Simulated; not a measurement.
# HgSe (F-43m): phonons and vibrational spectra, part 2 of 2

Aim: the phonons of HgSe (F-43m) at a cell relaxed beforehand at this level. After the zone centre comes a 4×4×4 q mesh on a 12×12×12 k mesh.

DFT PBEsol, scalar-relativistic, plane waves, PAW; PAW set soft_1.

So far. Step 2 (Zone-centre response): Before it was imposed, the acoustic sum rule was missed by 2.6e-5 eV/Å². Small misses are needed for a sound result but don't prove that mesh and cutoff are converged. The lowest optical mode is real, 124 cm⁻¹.

## Step 3: Phonons on a q mesh

Stability and thermal properties need the whole zone. Linear response on a 4×4×4 q mesh gives force constants as far as a supercell of that size would.

input.yaml reads:

```yaml
crystal:
  lattice:
    - [0.0, 3.0663156593, 3.0663156593]
    - [3.0663156593, 0.0, 3.0663156593]
    - [3.0663156593, 3.0663156593, 0.0]
  atoms:
    - { symbol: Hg, position: [0.0, 0.0, 0.0] }
    - { symbol: Se, position: [0.25, 0.25, 0.25] }
kpoints:
  mp_grid: { grid: [12, 12, 12] }
hamiltonian:
  xc: pbesol
  pseudopotentials: { kind: paw, paw: { folder: soft_1 }, xc_functional: pbe }
scf:
  occupations: { method: methfessel_paxton, width: 0.2 }
output:
  eigenvalues: true
phonons:
  method: dfpt
  qmesh: [4, 4, 4]
  temperatures: { t_max: 1000, t_step: 50 }
  qpath:
    path:
      - [[0.0, 0.0, 0.0], [-0.5, -0.5, 0.0], [-0.375, -0.375, 0.25]]
      - [[-0.375, 0.0, 0.375], [0.0, 0.0, 0.0], [0.0, 0.0, 0.5], [-0.5, -0.25, 0.25], [-0.5, -0.5, 0.0]]
    npoints: 10
```

On the command line:

```
$ dft run input.yaml --threads 4 --pin off --max-ram 10240MiB --backend cpu --events-out ev --progress --plain --runs-dir out
```

Numbers of over 12 decimals in the logs are rounded to 6 here.

The log of the run:

```text
Warning: phonons: the dynamical matrix that this run interpolates holds no multipole term above the dipole-dipole one, and a site of this crystal is no centre of inversion, so its interpolated transverse optical and acoustic branches and sound speeds can stay off near Gamma, and the density of states and the thermodynamics with them. What a run solves at a wave vector of phonons.qpoints, Gamma apart, where the deck admits one, is free of this, and under fd what a larger phonons.supercell samples
[...]
Crystal: 2 atoms, lattice volume = 57.661 Å³
Basis set: ecut = 420 eV, 1139 PW (Γ), exchange–correlation on 60×60×60 points (8 copies of the dense FFT grid, shifted against one another)
Bands: 22, of which v1, the nominal top of the filled ones, is band 18 counted from 1 (17 counted from 0)
Symmetry: 24 space group operations
k-points: 72 of 1728 (time reversal used)
[...]
SCF iter   1: F=—  HF=-19094.759544 eV  |F-HF|=—  |Δ(HF+E_count)|=         —  Δρ=3.00e-2  dr2=4.34e-1  ethr=3.10e-3  ⟨swp⟩=5.0  Hψ=6504  notcnv=0
[...]
SCF iter   9: F=-19094.596781 eV  HF=-19094.596781 eV  |F-HF|=1.09e-11  |Δ(HF+E_count)|=  6.77e-10  S|Δr|=    0.00e0  Δρ=8.10e-8  dr2=5.65e-12  ethr=1.00e-12  ⟨swp⟩=4.6  Hψ=8169  notcnv=0
SCF 1 converged in 9 iterations: F = -19094.596781 eV  dr2 = 5.65e-12
[...]
iter 1 solved again at ethr=8.89e-8 eV; its pass at ethr=3.10e-3 eV (dr2=3.20e-5 eV) is discarded
SCF iter   1: F=—  HF=-19094.596779 eV  |F-HF|=—  |Δ(HF+E_count)|=         —  Δρ=3.27e-7  dr2=2.78e-11  ethr=8.89e-8  ⟨swp⟩=3.0  Hψ=11333  notcnv=0
eigensolver tolerance schedule: the retry pair's looser diagonalisation over-reported the residual by 1149591.76 of it (diagonalisation noise at an unbounded share of the residual, at the tolerance the schedule requests for it); recorded, not acted on — ethr = c·dr2/N_el stays at c = 1.0e-1
[...]
SCF iter   2: F=—  HF=-19094.596781 eV  |F-HF|=—  |Δ(HF+E_count)|=   1.69e-6  S|Δr|=    0.00e0  Δρ=1.83e-7  dr2=1.27e-11  ethr=1.00e-12  ⟨swp⟩=3.5  Hψ=4074  notcnv=0
SCF iter   3: F=-19094.596781 eV  HF=-19094.596781 eV  |F-HF|=3.64e-12  |Δ(HF+E_count)|=  3.64e-12  S|Δr|=    0.00e0  Δρ=1.25e-7  dr2=6.10e-12  ethr=1.00e-12  ⟨swp⟩=4.1  Hψ=4491  notcnv=0
SCF 2 converged in 3 iterations: F = -19094.596781 eV  dr2 = 6.10e-12
k-points: 280 of 1728 (irreducible under 4 space group operations, time reversal used)
[...]
SCF iter   3: F=-19094.597039 eV  HF=-19094.597039 eV  |F-HF|=7.28e-12  |Δ(HF+E_count)|=  6.91e-11  Δρ=2.09e-7  dr2=2.00e-11  ethr=1.00e-12  ⟨swp⟩=5.3  Hψ=19224  notcnv=0
WARN: a fill by count may have filled part of one level: at k-index 0 the highest filled band, 8.133537 eV, and the lowest empty band, 8.133537 eV, stand 5.329e-15 eV apart, within the solve's uncertainty, 1.000e-5 eV. If they are one level, whatever splits it, however little, can move the result. A smearing (`scf.occupations.method` with a `width`) well over the split that the run's distortions make, where the deck  [...]
SCF 3 converged in 3 iterations: F = -19094.597039 eV  dr2 = 2.00e-11
NSCF: frozen V_eff on 89 k-points
phonons: the run's symmetry doesn't show that the Born effective charges vanish, and it interpolates frequencies without the dipole-dipole term. In a polar insulator or semiconductor they then lack LO-TO splitting, and the branches near Gamma, sound speeds, density of states, thermodynamics and thermal conductivity can be off. Where the input admits it, phonons.dielectric: true or phonons.non_analytic_term supplies t [...]
[...]
DFPT response loops at q = (0, 0, 0) (fractional): preconditioner auto → none (partly filled bands, converged f_vac=0.192); β = 0.50; Broyden in place of MSR1
[...]
SCF converged after 9 iterations
[...]
Free energy (F): -19094.596781 eV
[...]
Internal energy: -19094.597558 eV  (E = F + TS)
E sigma→0 (E₀):  -19094.596975 eV
Entropy (-TS):   0.000777 eV (0.388 meV/atom)
Fermi energy:    8.181989 eV
[...]
--- Band table (eV; the first three rows and the last of 72) ---
  k-point 0: bands = [... 14 lower, 1.8253, 7.0702, 8.1335, 8.1335, 8.1335, 13.5955, 13.5955, 13.5955]
  k-point 1: bands = [... 14 lower, 1.8240, 6.6258, 8.0627, 8.0627, 8.4573, 13.3659, 13.6953, 13.6953]
  k-point 2: bands = [... 14 lower, 1.8228, 5.8083, 7.8776, 7.8776, 8.8863, 13.1594, 13.9373, 13.9373]
  k-point 71: bands = [... 14 lower, 2.4013, 2.9405, 5.4893, 5.7853, 11.6455, 13.1813, 14.1063, 15.4808]
--- Phonons (Γ-DFPT): 2 representative perturbations + reference (Σ response iterations 6) ---
  ASR residual: 2.532e-5 → 0.000e0 eV/Å²; symmetrization residual: 3.715e-6 eV/Å²
  ASR residual per site (eV/Å²): 2.53e-5 1.11e-5
  Γ frequencies (cm⁻¹): 0.00 0.00 0.00 124.15 124.15 124.15
--- Phonons (arbitrary-q DFPT): 8 irreducible q on the 4×4×4 mesh ---
  q = [0.0000, 0.0000, 0.0000] (star 1, of the zone-centre solve; hermiticity 2.31e-6, symmetrization 1.60e-11): -0.00 -0.00 0.00 124.15 124.15 124.15
  q = [0.0000, 0.0000, 0.2500] (star 8, 2 solved perturbations on 936 of 1728 k-point pairs; hermiticity 1.85e-6, symmetrization 5.07e-12): 19.38 19.38 64.89 137.69 137.69 167.08
[...]
q = [0.0000, 0.2500, 0.2500] (star 6, 4 solved perturbations in 1608 linear systems a pass and spin channel, the states on 510 of 1728 k-point pairs; hermiticity 3.73e-6, symmetrization 7.76e-13): 24.42 24.42 67.76 149.55 149.55 164.14
[...]
sum rule: each row above includes the acoustic sum rule's correction from the zone centre's row sums; it moved no ω² by more than (0.20 cm⁻¹)²
  mesh force constants: q→R imaginary residual 1.85e-18; ASR residual 2.532e-5 → 0.000e0 eV/Å²; symmetrization residual 5.329e-15 eV/Å²
  interpolated dispersion: 62 rows × 6 modes
  density of states and harmonic sums: on the 20×20×20 q-mesh, interpolated from the force constants of a 4×4×4 supercell (no non-analytic term)
  largest difference from the sums on the solved wave vectors: F 1.42e-2 eV, S 1.83e-5 and C_V 4.01e-6 eV/K
  zero-point energy: 0.037713 eV/cell   skipped modes (ω ≤ 0): 3   left out of the sums: 6.25e-5 of the cell's modes: C_V's classical limit lies that fraction below 3 k_B per atom; for a crystal, a wire or a layer, F and S can be off by more, and a phonons.interpolated_qmesh denser along its periods is the remedy for the sampling
```

It took 8.7 min on 4 threads of Arm Neoverse V1, shared host; peak memory 4.3 GiB; 34 min of CPU time.

This step gave:

- sum-rule residual before enforcement: 2.53e-5 eV/Å²
- lowest frequency on the path: 0 cm⁻¹
- highest frequency on the path or at a solved wavevector: 178.1 cm⁻¹
- mean frequency: 101.4 cm⁻¹
- Debye temperature (second moment): 221 K
- logarithmic mean frequency: 75.5 cm⁻¹
- lowest mode on the q mesh (acoustic modes at Γ apart): 17.84 cm⁻¹
- zero-point energy per atom: 18.86 meV
- heat capacity at 300 K: 24.29 J/(mol atoms K)
- vibrational entropy at 300 K: 50.60 J/(mol atoms K)
- edges of the widest gap between branches, on path and mesh: 96, 124.1 cm⁻¹

Frequencies (cm⁻¹) solved at each irreducible wavevector; negative means imaginary. Frequencies by wavevector, by row:

```tsv
q in reciprocal lattice units	star	mode 1	mode 2	mode 3	mode 4	mode 5	mode 6
0 0 0	1	0	0	0	124.2	124.2	124.2
0 0 0.25	8	19.4	19.4	64.9	137.7	137.7	167.1
0 0 -0.5	4	21.3	21.3	85.7	146.6	146.6	175.6
0 0.25 0.25	6	24.4	24.4	67.8	149.6	149.6	164.1
0 0.25 -0.5	24	22.1	29.6	85.9	157.7	159.1	174.8
0 0.25 -0.25	12	22.4	31.5	79.9	148.7	158.7	174.1
0 -0.5 -0.5	3	17.8	17.8	96	165.8	166.1	166.1
0.25 -0.5 -0.25	6	23.6	31.4	89.5	159.1	169.2	175.7
```

Interpolated from a 4×4×4 q mesh. The phonon branches at the labelled points (cm⁻¹):

```tsv
point	branch 1	branch 2	branch 3	branch 4	branch 5	branch 6
Γ	0	0	0	124	124	124
halfway	24	24	68	150	150	164
X	18	18	96	166	166	166
halfway	20	22	94	163	165	172
U	23	23	91	162	162	177
jump to K	23	23	91	162	162	177
halfway	18	35	69	141	152	168
Γ	0	0	0	124	124	124
halfway	19	19	65	138	138	167
L	21	21	86	147	147	176
halfway	23	28	85	155	158	176
W	24	31	90	159	169	176
halfway	21	26	93	161	168	173
X	18	18	96	166	166	166
```

The phonon branches as a text plot (rows in cm⁻¹):

```
    174 |              *********             ******************
    167 |      **********       *           *           *********
    160 |    **  *     ********* *         *          *********
    152 |      **           *** * **               ****
    145 |   ***                * *        *   ******
    137 |  **                   *****    * ***
    130 | **                      ****  ***
    122 |**                          ****
    115 |
    108 |
    100 |
     93 |         *********                              ********
     85 |        *         **                  **********
     78 |       *            ***              *
     70 |      *                *            *
     63 |                        *          *
     56 |    **                            *
     48 |                         **
     41 |   *                             *
     33 |  *                 *****  *                   ****
     26 |    *****     ********   **     *        ****** ******
     19 | * *     ******** *   **   **  *  **********  **    ****
     11 |  *                     *** *   **
      4 |**                         *****
         Γ           X  U|K            Γ         L        W     X
```

The phonon density of states has structure finer than the step of the table below, so its rows give means over 5 cm⁻¹, whole bins alone (the curve runs from 1 to 179 cm⁻¹). Peaks (cm⁻¹: height): 23.0: 0.275, 31.0: 0.126, 85.0: 0.0817, 159.0: 0.139, 175.0: 0.148.

Tetrahedra on a 20×20×20 mesh, mean over bins of 2 cm-1. Interpolated from a 4×4×4 q mesh. The phonon density of states by wavenumber; means over each step:

wavenumber (cm⁻¹), phonon density of states (1/cm⁻¹/cell) and a bar:
```
        5      0.001 
       10      0.005 #
       15      0.012 ###
       20      0.120 #########################
       25      0.146 ##############################
       30      0.106 ######################
       35      0.013 ###
       40      0.001 
       45      0.002 
       50      0.003 #
       55      0.004 #
       60      0.005 #
       65      0.008 ##
       70      0.011 ##
       75      0.017 ####
       80      0.033 #######
       85      0.065 #############
       90      0.041 ########
       95      0.008 ##
      100      0.000 
      105      0.000 
      110      0.000 
      115      0.000 
      120      0.000 
      125      0.002 
      130      0.007 ##
      135      0.014 ###
      140      0.024 #####
      145      0.045 #########
      150      0.069 ##############
      155      0.091 ###################
      160      0.114 #######################
      165      0.060 ############
      170      0.052 ###########
      175      0.107 ######################
```

The partial phonon density of states has structure finer than the step of the table below, so its rows give means over 10 cm⁻¹, whole bins alone (the curve runs from -10 to 193 cm⁻¹). Peaks (cm⁻¹: height): Hg 23.2: 0.157, 85.9: 0.0615; Se 22.0: 0.0286, 158.7: 0.106, 175.3: 0.0975.

Phonopy on the run's constants, 17x17x17 mesh, Gaussian sigma 2.0 cm-1. Interpolated from a 4×4×4 q mesh. The partial phonon density of states by wavenumber; means over each step; values in 1/cm⁻¹/cell:

```tsv
wavenumber (cm⁻¹)	Hg	Se
0	2.6e-4	1.0e-4
10	0.00414	0.00133
20	0.0886	0.0167
30	0.0751	0.0130
40	0.00269	6.0e-4
50	0.00225	5.9e-4
60	0.00439	9.5e-4
70	0.00988	0.00158
80	0.0343	0.00270
90	0.0382	0.00114
100	0.00137	9.3e-6
110	0	0
120	1.1e-4	2.8e-4
130	0.00190	0.00582
140	0.00527	0.0204
150	0.0111	0.0565
160	0.00993	0.0873
170	0.00698	0.0580
180	0.00351	0.0330
```

Second derivatives of the energy by pair, one row for each kind of neighbour of each atom listed. Each entry sums the pair over the periodic images of the supercell that the q mesh stands for, and in a polar crystal it holds the long-range dipole part too. Force constants by pair, by row:

```tsv
atom	neighbour	distance (Å)	third of the trace (eV/Å²)	along the pair's line (eV/Å²)
Hg1	itself	0	4.116	–
Hg1	Se	2.656	-0.9954	-3.092
Hg1	Hg	4.336	-0.0163	-0.421
Hg1	Se	5.085	-4.00e-4	0.0768
Hg1	Hg	6.133	-0.0137	-0.0473
Hg1	Se	6.683	0.0433	0.1594
Se2	itself	0	6.582	–
Se2	Hg	2.656	-0.9954	-3.092
Se2	Se	4.336	-0.2279	-0.5906
Se2	Hg	5.085	-4.00e-4	0.0768
Se2	Se	6.133	0.0011	-0.0206
Se2	Hg	6.683	0.0433	0.1594
```

Harmonic thermodynamic functions per atom, from the density of states. Interpolated from a 4×4×4 q mesh. Thermodynamic functions, by row:

```tsv
T (K)	F_vib (meV/atom)	S (J/mol-atom/K)	C_V (J/mol-atom/K)
0	18.86	0	0
50	15.53	13.83	13.44
100	5.17	25.57	20.12
200	-29.98	40.9	23.51
300	-77.71	50.6	24.29
400	-134	57.63	24.57
500	-196.7	63.13	24.7
600	-264.5	67.64	24.77
700	-336.6	71.47	24.82
800	-412.5	74.78	24.85
900	-491.5	77.71	24.87
1000	-573.4	80.33	24.88
```

Harmonic mean-square displacement, third of the trace. Interpolated from a 4×4×4 q mesh. Mean square displacements, by row:

```tsv
T (K)	Hg1 U_eq (Å²)	Se2 U_eq (Å²)
0	0.0024	0.00222
100	0.01355	0.00836
300	0.04011	0.02382
600	0.08013	0.04739
```

Symmetry leaves 8 wavevectors to solve. The lowest mode among them, the acoustic zeros apart, lies at q = (0, -0.5, -0.5) and is real, 17.8 cm⁻¹.

## Step 4: Another isotope

An isotope changes the mass and not the force constants, so no new electronic calculation is needed; the shifts show which modes move this element.

The same force constants with the mass of Se changed from 78.971 to 81.917 u (phonopy, no LO-TO term). Both lists are sorted by frequency; levels can cross, so a row need not hold one and the same mode. Modes under 3 cm⁻¹ are left out. Isotope shifts, by row:

```tsv
q	rank	natural mass (cm⁻¹)	changed mass (cm⁻¹)
0 0 0	4	124.2	122.5
0 0 0	5	124.2	122.5
0 0 0	6	124.2	122.5
0 0 0.25	1	19.38	19.3
0 0 0.25	2	19.38	19.3
0 0 0.25	3	64.89	64.7
0 0 0.25	4	137.7	135.7
0 0 0.25	5	137.7	135.7
0 0 0.25	6	167.1	164.5
0 0 -0.5	1	21.34	21.27
0 0 -0.5	2	21.34	21.27
0 0 -0.5	3	85.7	85.63
0 0 -0.5	4	146.6	144.5
0 0 -0.5	5	146.6	144.5
0 0 -0.5	6	175.6	172.6
0 0.25 0.25	1	24.42	24.35
0 0.25 0.25	2	24.42	24.35
0 0.25 0.25	3	67.76	67.55
0 0.25 0.25	4	149.6	147.3
0 0.25 0.25	5	149.6	147.3
0 0.25 0.25	6	164.1	161.7
```

A mode of this element alone would shift by -1.81 %. The highest zone-centre frequency without the field goes from 124.2 to 122.5 cm⁻¹ (-1.3 %). The product of the frequency ratios over all optical modes at Γ is 0.961; the product rule, (m/m′)^(3k/2) (M′/M)^(3/2) with k = 1 such atoms and M the mass of the cell, gives 0.962.

## Step 5: What came out

| Quantity | Value |
| --- | --- |
| space group (within 0.01 Å) | F-43m |
| volume per atom | 28.8 Å³ |
| electronic character | no gap on this mesh |
| highest optical mode at the zone centre (no LO-TO term) | 124 cm⁻¹ |
| lowest optical zone-centre mode | 124 cm⁻¹ |
| lowest mode on the q mesh (acoustic modes at Γ apart) | 17.8 cm⁻¹ |
| highest frequency on the path or at a solved wavevector | 178 cm⁻¹ |
| zero-point energy per atom | 18.9 meV |
| heat capacity at 300 K | 24.3 J/(mol atoms K) |
| vibrational entropy at 300 K | 50.6 J/(mol atoms K) |
| Debye temperature (second moment) | 221 K |
| imaginary modes on the 4×4×4 q mesh | none |

**Reading.** The structure is a minimum as far as tested: no mode is imaginary at the 8 irreducible wavevectors of the 4×4×4 mesh, and the softest away from the acoustic zeros lies at 18 cm⁻¹. The optical modes at Γ form one degenerate level at 124 cm⁻¹. The highest mode in this list at Γ, 124.2 cm⁻¹, is mostly motion of Se (72 % of the kinetic energy). On the path and the mesh, the widest gap between branches runs from 96 to 124 cm⁻¹. Where the functional closes the gap at Γ, the partly filled states at that one point of a Γ-centred mesh soften the zone-centre modes by up to a few per cent. With no gap, or one that is small against the smearing, the frequencies hang on the k mesh and the smearing, most of all near Kohn anomalies. A semilocal functional can close a gap that the real compound would have, so the metallic treatment may be an artefact of the level. Spin-orbit coupling is left out, which can matter for the heavy elements here. The PAW files were made for PBE and serve the other functionals too. These are harmonic frequencies at zero temperature: anharmonic shifts, linewidths and thermal expansion are left out.

[Logs are printed without paths, hosts, clocks, repeated set-up lines and the standing remarks that a program may print on its own settings, such as how far it seeks lower states.]

[Hosts, paths, dates, database ids (printed as entryN), source tags and the programs' standing remarks are cut or masked in the printed files.]
